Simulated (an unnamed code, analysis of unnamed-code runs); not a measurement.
# The hydrogen on a lattice site H_P in BP (F-43m) at charge 0

One charge state (0) of a hydrogen on a lattice site in BP (F-43m), run in a cell of 54 host atoms with 1 P taken out and 1 H put in.

Calculated with the unnamed code; plane-wave PAW DFT, PBE; relaxation and single points of a defect supercell.

### 1. Set-up

The cell holds 54 atoms: 27 B, 26 P and 1 H. Its edges and angles: a = 9.648 Å, b = 9.648 Å, c = 9.648 Å, α = 60.0°, β = 60.0°, γ = 60.0°. It derives from BP (space group F-43m). Nearest the centre at fractional (0.250, 0.583, 0.583): H10 at 0.00 Å, B35 at 1.97 Å, B17 at 1.97 Å, B29 at 1.97 Å, B33 at 1.97 Å, P16 at 3.22 Å, P14 at 3.22 Å, P6 at 3.22 Å.

As a file:

```xyz
54
Lattice="0.0000 6.8221 6.8221 6.8221 0.0000 6.8221 6.8221 6.8221 0.0000" Properties=species:S:1:pos:R:3 pbc="T T T"
B     0.0000    0.0000    0.0000
P     3.4111    3.4111    3.4111
B     2.2740    2.2740    0.0000
P     5.6851    5.6851    3.4111
B     4.5481    4.5481    0.0000
P     7.9592    7.9592    3.4111
B     2.2740    0.0000    2.2740
P     5.6851    3.4111    5.6851
B     4.5481    2.2740    2.2740
H     7.9592    5.6851    5.6851
B     6.8221    4.5481    2.2740
P    10.2332    7.9592    5.6851
B     4.5481    0.0000    4.5481
P     7.9592    3.4111    7.9592
B     6.8221    2.2740    4.5481
P    10.2332    5.6851    7.9592
B     9.0962    4.5481    4.5481
P    12.5073    7.9592    7.9592
B     0.0000    2.2740    2.2740
P     3.4111    5.6851    5.6851
B     2.2740    4.5481    2.2740
P     5.6851    7.9592    5.6851
B     4.5481    6.8221    2.2740
P     7.9592   10.2332    5.6851
B     2.2740    2.2740    4.5481
P     5.6851    5.6851    7.9592
B     4.5481    4.5481    4.5481
P     7.9592    7.9592    7.9592
B     6.8221    6.8221    4.5481
P    10.2332   10.2332    7.9592
B     4.5481    2.2740    6.8221
P     7.9592    5.6851   10.2332
B     6.8221    4.5481    6.8221
P    10.2332    7.9592   10.2332
B     9.0962    6.8221    6.8221
P    12.5073   10.2332   10.2332
B     0.0000    4.5481    4.5481
P     3.4111    7.9592    7.9592
B     2.2740    6.8221    4.5481
P     5.6851   10.2332    7.9592
B     4.5481    9.0962    4.5481
P     7.9592   12.5073    7.9592
B     2.2740    4.5481    6.8221
P     5.6851    7.9592   10.2332
B     4.5481    6.8221    6.8221
P     7.9592   10.2332   10.2332
B     6.8221    9.0962    6.8221
P    10.2332   12.5073   10.2332
B     4.5481    4.5481    9.0962
P     7.9592    7.9592   12.5073
B     6.8221    6.8221    9.0962
P    10.2332   10.2332   12.5073
B     9.0962    9.0962    9.0962
P    12.5073   12.5073   12.5073
```

The host's dielectric constants go in as inputs: 9.31 for the electrons alone, 9.42 with the ions, computed on the host (DFPT, PBEsol, on the r2SCAN cell), and a cell off the functional's own equilibrium shifts the ionic part.

The cell's shortest repeat is 9.6 Å.

### 2. Geometry, PBE

Random displacements of about 0.05 Å break the site symmetry at the start, so that the relaxation can reach a distorted minimum if there is one. Forces are taken at the zone centre alone.

Contents of q0.relax_smeared/input.yaml:

```yaml
crystal:
  lattice:
    - [0.0, 2.27404919, 2.27404919]
    - [2.27404919, 0.0, 2.27404919]
    - [2.27404919, 2.27404919, 0.0]
  atoms:
    - { symbol: B, position: [0.0, 0.0, 0.0] }
    - { symbol: P, position: [0.75, 0.75, 0.75] }
  supercell: [3, 3, 3]
  defects: [{ substitution: { at: 9, symbol: H } }]
basis:
  ecutwfc: 420
  xc_grid: 2
hamiltonian:
  xc: pbe
  pseudopotentials: { kind: paw, paw: { folder: soft_1 } }
kpoints:
  mp_grid: { grid: [1, 1, 1] }
scf:
  occupations: { method: fermi_dirac, width: 0.01 }
  max_iter: 80
output:
  forces: true
  charged_corrections: { epsilon: 9.31, static_epsilon: 9.42 }
relax:
  f_tol: 0.01
  max_steps: 80
  random_displacement: { amplitude: 0.05, seed: 3557 }
checkpoint:
  write: "../q0.relax_smeared.run"
  compress: false
  write_wavefunctions: true
  write_every: 100000
```

Run with:

```bash
> dft run input.yaml --threads 4 --pin off --max-ram 7536MiB --backend cpu --events-out ev --progress --plain --runs-dir out
```

Numbers of over 12 decimals in the logs are rounded to 6 here.

Output:

```text
[... repeated set-up lines and file paths are left out, and long positions are rounded to six places ...]
Engine: dft, aarch64-unknown-linux-gnu
Pseudopotentials: kind: paw
Pseudopotential: B, paw, valence charge 3, recommended cutoff 420 eV (normal), soft_1/B.paw
Pseudopotential: P, paw, valence charge 5, recommended cutoff 420 eV (normal), soft_1/P.paw
Pseudopotential: H, paw, valence charge 1, recommended cutoff 420 eV (normal), soft_1/H.paw
Functional definition: PBE
  parameter kappa = 0.804
  parameter beta = 0.066725
  exchange = pbe_x(kappa = kappa, mu = beta*pi^2/3)
  correlation = pbe_c(beta = beta)
Crystal: 54 atoms, lattice volume = 635.029 Å³
Basis set: ecut = 420 eV, 12339 PW (Γ), exchange–correlation on 144×144×144 points (8 copies of the dense FFT grid, shifted against one another)
Bands: 160, of which v1, the nominal top of the filled ones, is band 106 counted from 1 (105 counted from 0)
Symmetry: 1 space group operations
k-points: 1
Non-local potential: B, projectors of the file, l = 0: 2, l = 1: 2, l = 2: 1
Non-local potential: P, projectors of the file, l = 0: 2, l = 1: 2, l = 2: 1
Non-local potential: H, projectors of the file, l = 0: 2, l = 1: 1
PAW form: soft (Blöchl's): semilocal exchange-correlation on the pseudo side does not see the compensation charge
PAW one-centre angular grid: B, 110 points (default); XC on 64 Gauss nodes
PAW one-centre angular grid: P, 110 points (default); XC on 64 Gauss nodes
PAW one-centre angular grid: H, 110 points (default); XC on 64 Gauss nodes
Initial density: superposition of atomic densities (chi_scale 0.1, normalization cell), built separately for each of the 2 bonded fragments (scf.initial_density.interfragment_charge_transfer: auto; true builds it for the cell as a whole; [...]
Initial wavefunctions: pseudopotential atomic-orbital guess
Functional: x = pbe(κ = 0.804, μ = 0.219515), c = pbe(β = 0.066725)
SCF iter   1: F=—  HF=-23893.090269 eV  |F-HF|=—  |Δ(HF+E_count)|=         —  Δρ=9.51e-2  dr2=6.60e1  ethr=3.10e-3  ⟨swp⟩=7.0  Hψ=809  notcnv=0
preconditioner: auto → Resta (q_TF=auto, 2.272 Å⁻¹)  ε∞=5.4  [insulator: Δε(μ)=0.071 eV  Ē_g=10.222 eV  σ=0.010 eV  W_gap=0.95  n_scr=136 (ndim 8)  ℏωp=21.5 eV  f_vac=0.000  D(μ)=10.65/eV (n_scr^D=58)  ε∞_Penn≈5.4]
SCF iter   2: F=—  HF=-23877.765383 eV  |F-HF|=—  |Δ(HF+E_count)|=    1.53e1  Δρ=4.91e-2  dr2=1.75e1  ethr=3.10e-3  ⟨swp⟩=2.0  Hψ=297  notcnv=0  defer=46
SCF iter   3: F=—  HF=-23874.513773 eV  |F-HF|=—  |Δ(HF+E_count)|=    3.25e0  Δρ=2.60e-2  dr2=1.02e1  ethr=3.10e-3  ⟨swp⟩=3.0  Hψ=237  notcnv=0  defer=46
SCF iter   4: F=—  HF=-23873.300157 eV  |F-HF|=—  |Δ(HF+E_count)|=    1.21e0  Δρ=1.59e-2  dr2=4.25e0  ethr=3.10e-3  ⟨swp⟩=2.0  Hψ=193  notcnv=0  defer=46
SCF iter   5: F=—  HF=-23873.181704 eV  |F-HF|=—  |Δ(HF+E_count)|=   1.18e-1  Δρ=1.27e-2  dr2=2.59e0  ethr=2.00e-3  ⟨swp⟩=3.0  Hψ=165  notcnv=0  defer=46
SCF iter   6: F=—  HF=-23873.064764 eV  |F-HF|=—  |Δ(HF+E_count)|=   1.17e-1  Δρ=9.00e-3  dr2=1.31e0  ethr=1.22e-3  ⟨swp⟩=1.0  Hψ=114  notcnv=0  defer=46
SCF iter   7: F=—  HF=-23872.975573 eV  |F-HF|=—  |Δ(HF+E_count)|=   8.92e-2  Δρ=5.78e-3  dr2=5.99e-1  ethr=6.17e-4  ⟨swp⟩=1.0  Hψ=114  notcnv=0  defer=46
SCF iter   8: F=—  HF=-23872.971475 eV  |F-HF|=—  |Δ(HF+E_count)|=   4.10e-3  Δρ=8.87e-3  dr2=1.31e0  ethr=2.83e-4  ⟨swp⟩=4.0  Hψ=202  notcnv=0  defer=40
SCF iter   9: F=—  HF=-23872.948112 eV  |F-HF|=—  |Δ(HF+E_count)|=   2.34e-2  Δρ=3.76e-3  dr2=2.37e-1  ethr=2.83e-4  ⟨swp⟩=1.0  Hψ=120  notcnv=0  defer=40
SCF iter  10: F=—  HF=-23872.944117 eV  |F-HF|=—  |Δ(HF+E_count)|=   4.00e-3  Δρ=2.59e-3  dr2=1.13e-1  ethr=1.12e-4  ⟨swp⟩=1.0  Hψ=120  notcnv=0  defer=40
SCF iter  11: F=—  HF=-23872.941809 eV  |F-HF|=—  |Δ(HF+E_count)|=   2.31e-3  Δρ=4.33e-4  dr2=3.02e-3  ethr=5.33e-5  ⟨swp⟩=1.0  Hψ=120  notcnv=0  defer=40
SCF iter  12: F=—  HF=-23872.941799 eV  |F-HF|=—  |Δ(HF+E_count)|=   9.76e-6  Δρ=4.25e-4  dr2=2.93e-3  ethr=1.42e-6  ⟨swp⟩=3.0  Hψ=136  notcnv=0  defer=40
SCF iter  13: F=—  HF=-23872.941790 eV  |F-HF|=—  |Δ(HF+E_count)|=   8.58e-6  Δρ=3.15e-4  dr2=1.64e-3  ethr=1.38e-6  ⟨swp⟩=1.0  Hψ=120  notcnv=0  defer=40
SCF iter  14: F=—  HF=-23872.942143 eV  |F-HF|=—  |Δ(HF+E_count)|=   3.53e-4  Δρ=1.25e-4  dr2=2.60e-4  ethr=7.73e-7  ⟨swp⟩=1.0  Hψ=160  notcnv=0  defer=40
SCF iter  15: F=—  HF=-23872.942139 eV  |F-HF|=—  |Δ(HF+E_count)|=   4.12e-6  Δρ=1.57e-5  dr2=3.84e-6  ethr=1.23e-7  ⟨swp⟩=1.0  Hψ=120  notcnv=0  defer=40
SCF iter  16: F=-23872.942138 eV  HF=-23872.942139 eV  |F-HF|=3.37e-7  |Δ(HF+E_count)|=   2.05e-7  Δρ=6.58e-6  dr2=5.18e-7  ethr=1.18e-9  ⟨swp⟩=4.0  Hψ=411  notcnv=0
SCF 1 converged in 16 iterations: F = -23872.942138 eV  dr2 = 5.18e-7
  greatest PAW one-centre occupation: 0.756 electrons in one spin orbital (limit 2), on the P atom at site 13 (counted from 0), in its partial waves of l = 0
relax step   1: F+E_penalty+E_count = -23872.94213825 eV  Δ(F+E_penalty+E_count) = +0.000e0 eV  max|allowed force component| = 1.718e0 eV/Å  Δτ_max = 0.0000 Å  (16 SCF iters, dr2 threshold 2.50e-6 eV, accepted)
[... the SCF cycles and remarks between the steps are left out from here to the last step ...]
relax step   2: F+E_penalty+E_count = -23874.73256720 eV  Δ(F+E_penalty+E_count) = -1.790e0 eV  max|allowed force component| = 1.314e0 eV/Å  Δτ_max = 0.1924 Å  (9 SCF iters, dr2 threshold 1.00e-4 eV, accepted)
relax step   3: F+E_penalty+E_count = -23875.64915201 eV  Δ(F+E_penalty+E_count) = -9.166e-1 eV  max|allowed force component| = 1.692e0 eV/Å  Δτ_max = 0.1951 Å  (6 SCF iters, dr2 threshold 1.00e-4 eV, accepted)
relax step   4: F+E_penalty+E_count = -23876.52365783 eV  Δ(F+E_penalty+E_count) = -8.745e-1 eV  max|allowed force component| = 2.461e0 eV/Å  Δτ_max = 0.1952 Å  (6 SCF iters, dr2 threshold 1.00e-4 eV, accepted)
relax step   5: F+E_penalty+E_count = -23877.19509203 eV  Δ(F+E_penalty+E_count) = -6.714e-1 eV  max|allowed force component| = 2.150e0 eV/Å  Δτ_max = 0.2000 Å  (5 SCF iters, dr2 threshold 1.00e-4 eV, accepted)
relax step   6: F+E_penalty+E_count = -23877.54746807 eV  Δ(F+E_penalty+E_count) = -3.524e-1 eV  max|allowed force component| = 1.279e0 eV/Å  Δτ_max = 0.1963 Å  (5 SCF iters, dr2 threshold 1.00e-4 eV, accepted)
relax step   7: F+E_penalty+E_count = -23877.66767608 eV  Δ(F+E_penalty+E_count) = -1.202e-1 eV  max|allowed force component| = 1.063e-1 eV/Å  Δτ_max = 0.1000 Å  (5 SCF iters, dr2 threshold 1.00e-4 eV, accepted)
relax step   8: F+E_penalty+E_count = -23877.67068036 eV  Δ(F+E_penalty+E_count) = -3.004e-3 eV  max|allowed force component| = 2.015e-2 eV/Å  Δτ_max = 0.0127 Å  (5 SCF iters, dr2 threshold 7.07e-7 eV, accepted)
SCF iter   1: F=—  HF=-23877.670674 eV  |F-HF|=—  |Δ(HF+E_count)|=         —  Δρ=2.93e-4  dr2=3.83e-4  ethr=2.17e-6  ⟨swp⟩=4.0  Hψ=374  notcnv=0  defer=46
SCF iter   2: F=—  HF=-23877.670595 eV  |F-HF|=—  |Δ(HF+E_count)|=   7.92e-5  Δρ=1.52e-4  dr2=9.41e-5  ethr=1.80e-7  ⟨swp⟩=2.0  Hψ=223  notcnv=0  defer=46
SCF iter   3: F=—  HF=-23877.670941 eV  |F-HF|=—  |Δ(HF+E_count)|=   3.46e-4  Δρ=1.66e-5  dr2=2.05e-6  ethr=4.44e-8  ⟨swp⟩=2.0  Hψ=194  notcnv=0  defer=46
SCF iter   4: F=—  HF=-23877.670941 eV  |F-HF|=—  |Δ(HF+E_count)|=   7.47e-8  Δρ=5.66e-6  dr2=3.52e-7  ethr=9.67e-10  ⟨swp⟩=2.0  Hψ=207  notcnv=0  defer=46
SCF iter   5: F=-23877.670941 eV  HF=-23877.670941 eV  |F-HF|=1.51e-9  |Δ(HF+E_count)|=   6.84e-9  Δρ=2.04e-6  dr2=3.24e-8  ethr=4.72e-11  ⟨swp⟩=5.0  Hψ=489  notcnv=0
SCF 9 converged in 5 iterations: F = -23877.670941 eV  dr2 = 3.24e-8
relax step   9: F+E_penalty+E_count = -23877.67094055 eV  Δ(F+E_penalty+E_count) = -2.602e-4 eV  max|allowed force component| = 4.864e-3 eV/Å  Δτ_max = 0.0077 Å  (5 SCF iters, accepted)
NSCF: frozen V_eff on 1 k-points
the band table was solved once a step of the walk had ended and its energy, with any forces and stress, was formed, with the checks that follow a solve (879 applications of the Hamiltonian). They found nothing against the state; [...]
SCF converged after 5 iterations
Free energy (F): -23877.670941 eV
Harris-Foulkes:  -23877.670941 eV  (|F-HF|=1.51e-9)
Internal energy: -23877.670941 eV  (E = F + TS)
E sigma→0 (E₀):  -23877.670941 eV
Fermi energy:    9.746734 eV
--- Per-component energies (eV) ---
  E_band       = 531.328224
  E_kinetic    = 3240.494000
  E_local      = -1917.360566  (includes V_loc(G=0)·N_el)
  E_nonlocal   = 1035.432587
  E_hartree    = 560.364191
  E_xc         = -2819.964892
  E_vxc        = -2678.749207  (∫ρ·V_xc dr)
  E_paw        = -16622.851355  (= ΣΔE_a)
  E_vpaw       = -269.216294  (= ΣTr[D̂ρ^β])
  E_aug_tail   = -0.000927  (compensation charges beyond the density's cutoff)
  E_ewald      = -7353.783979
  E_smearing   = -0.000000  (= −TS)
  E_closure    = -0.000000  (closes the sum)
  Σ components = -23877.670941   (vs F -23877.670941, Δ=0.00e0)
--- Forces (eV/Å), atoms counted from 1 ---
  atom   1  B      0.00073523    -0.00036749    -0.00135036
  atom   2  P     -0.00216377     0.00024795     0.00047340
  [... 1 atom left out ...]
  atom   4  P      0.00040471    -0.00274738     0.00050266
  [... 3 atoms left out ...]
  atom   8  P      0.00131401     0.00090648     0.00096234
  [... 1 atom left out ...]
  atom  10  H     -0.00006583     0.00109050     0.00200823
  [... 3 atoms left out ...]
  atom  14  P      0.00064661     0.00038405     0.00115204
  [... 1 atom left out ...]
  atom  16  P      0.00087853     0.00032415     0.00065369
  atom  17  B     -0.00216486    -0.00171931    -0.00244104
  [... 8 atoms left out ...]
  atom  26  P      0.00076994     0.00058771     0.00061661
  [... 2 atoms left out ...]
  atom  29  B     -0.00024676    -0.00151298    -0.00227327
  [... 3 atoms left out ...]
  atom  33  B     -0.00029211    -0.00006427    -0.00000777
  [... 1 atom left out ...]
  atom  35  B      0.00084334    -0.00058577    -0.00136713
  [... 19 atoms left out ...]
  max |Σ_I F_I| component: 1.11e-4 eV/Å
--- Band table (eV) ---
  k-point 0: bands = ["-6.4853", "-4.6742", "-4.6742", "-4.6590", [... 152 left out ...] "15.2909", "15.2911", "15.3987", "16.5813"]
--- Relaxed structure (9 steps of the walk, 9 accepted, 0 SCFs on fresh bases) ---
  F+E_penalty+E_count = -23877.67094055 eV   max|allowed force component| = 4.864e-3 eV/Å
  atoms:
    - { symbol: B, position: [-0.001247, -0.000191, 0.002694] }
    - { symbol: P, position: [0.248822, 0.249826, 0.252551] }
    [... 1 atom left out ...]
    - { symbol: P, position: [0.248215, 0.251938, 0.584814] }
    [... 3 atoms left out ...]
    - { symbol: P, position: [0.248345, 0.582353, 0.253211] }
    [... 1 atom left out ...]
    - { symbol: H, position: [0.286263, 0.620402, 0.473693] }
    [... 3 atoms left out ...]
    - { symbol: P, position: [0.248321, 0.917038, 0.253314] }
    [... 1 atom left out ...]
    - { symbol: P, position: [0.248191, 0.916084, 0.584827] }
    - { symbol: B, position: [-0.038408, 0.678838, 0.681809] }
    [... 8 atoms left out ...]
    - { symbol: P, position: [0.583009, 0.582321, 0.253359] }
    [... 2 atoms left out ...]
    - { symbol: B, position: [0.344852, 0.295606, 0.681777] }
    [... 3 atoms left out ...]
    - { symbol: B, position: [0.336113, 0.670147, 0.324544] }
    [... 1 atom left out ...]
    - { symbol: B, position: [0.344836, 0.678821, 0.681740] }
    [... 19 atoms left out ...]
```

It took 24 s on 4 threads of Arm Neoverse V1, shared host; peak memory 0.73 GiB; 88 s of CPU time.

Relaxation path:

```
step  energy less that of the first step (eV)  largest force component (eV/Å)
   1                                   0.0000                          1.7181
   2                                  -1.7904                          1.3145
   3                                  -2.7070                          1.6916
   4                                  -3.5815                          2.4608
   5                                  -4.2530                          2.1505
   6                                  -4.6053                          1.2785
   7                                  -4.7255                          0.1063
   8                                  -4.7285                          0.0202
   9                                  -4.7288                          0.0049
```

The atoms that moved most (Å, from the sites as typed, ahead of the random displacement, the mean shift of all atoms taken out):

| atom | dx | dy | dz | length |
| --- | --- | --- | --- | --- |
| H10 | -0.505 | -0.506 | 0.503 | 0.874 |
| B17 | 0.177 | -0.164 | -0.176 | 0.299 |
| B29 | -0.164 | 0.177 | -0.176 | 0.298 |
| B35 | 0.176 | 0.176 | 0.164 | 0.298 |
| B33 | -0.046 | -0.046 | 0.045 | 0.079 |
| B49 | 0.022 | 0.025 | -0.022 | 0.039 |
| B19 | 0.025 | 0.022 | -0.022 | 0.039 |
| B31 | 0.021 | 0.021 | -0.024 | 0.038 |

The largest force component ends at 0.0049 eV/Å, within the tolerance of 0.01 eV/Å. The energy fell by 4.73 eV, counted from the randomly displaced start.

Neighbours of H10 at the end:

| atom | distance (Å) |
| --- | --- |
| B33 | 1.175 |
| P8 | 2.547 |
| P14 | 2.548 |
| P26 | 2.548 |
| B17 | 2.690 |
| B29 | 2.691 |
| B35 | 2.693 |
| P46 | 3.319 |
| P4 | 3.320 |
| P52 | 3.321 |
| P22 | 3.322 |
| P16 | 3.323 |
| P28 | 3.323 |

Among the atoms that came to bonding distance: B33–H10 1.17 Å (from 1.97).

(Continued in part 2 of 2.)

[Logs are printed without paths, hosts, clocks, repeated set-up lines and the standing remarks that a program may print on its own settings, such as how far it seeks lower states.]

[Hosts, paths, dates, database ids (printed as entryN), source tags and the programs' standing remarks are cut or masked in the printed files.]

[A defect's name tells the site on which it was built; relaxed atoms can leave that site.]

[For some hosts the program warned that the k-mesh of the response run may be too coarse for force constants and the static dielectric constant; such warnings are not shown here.]
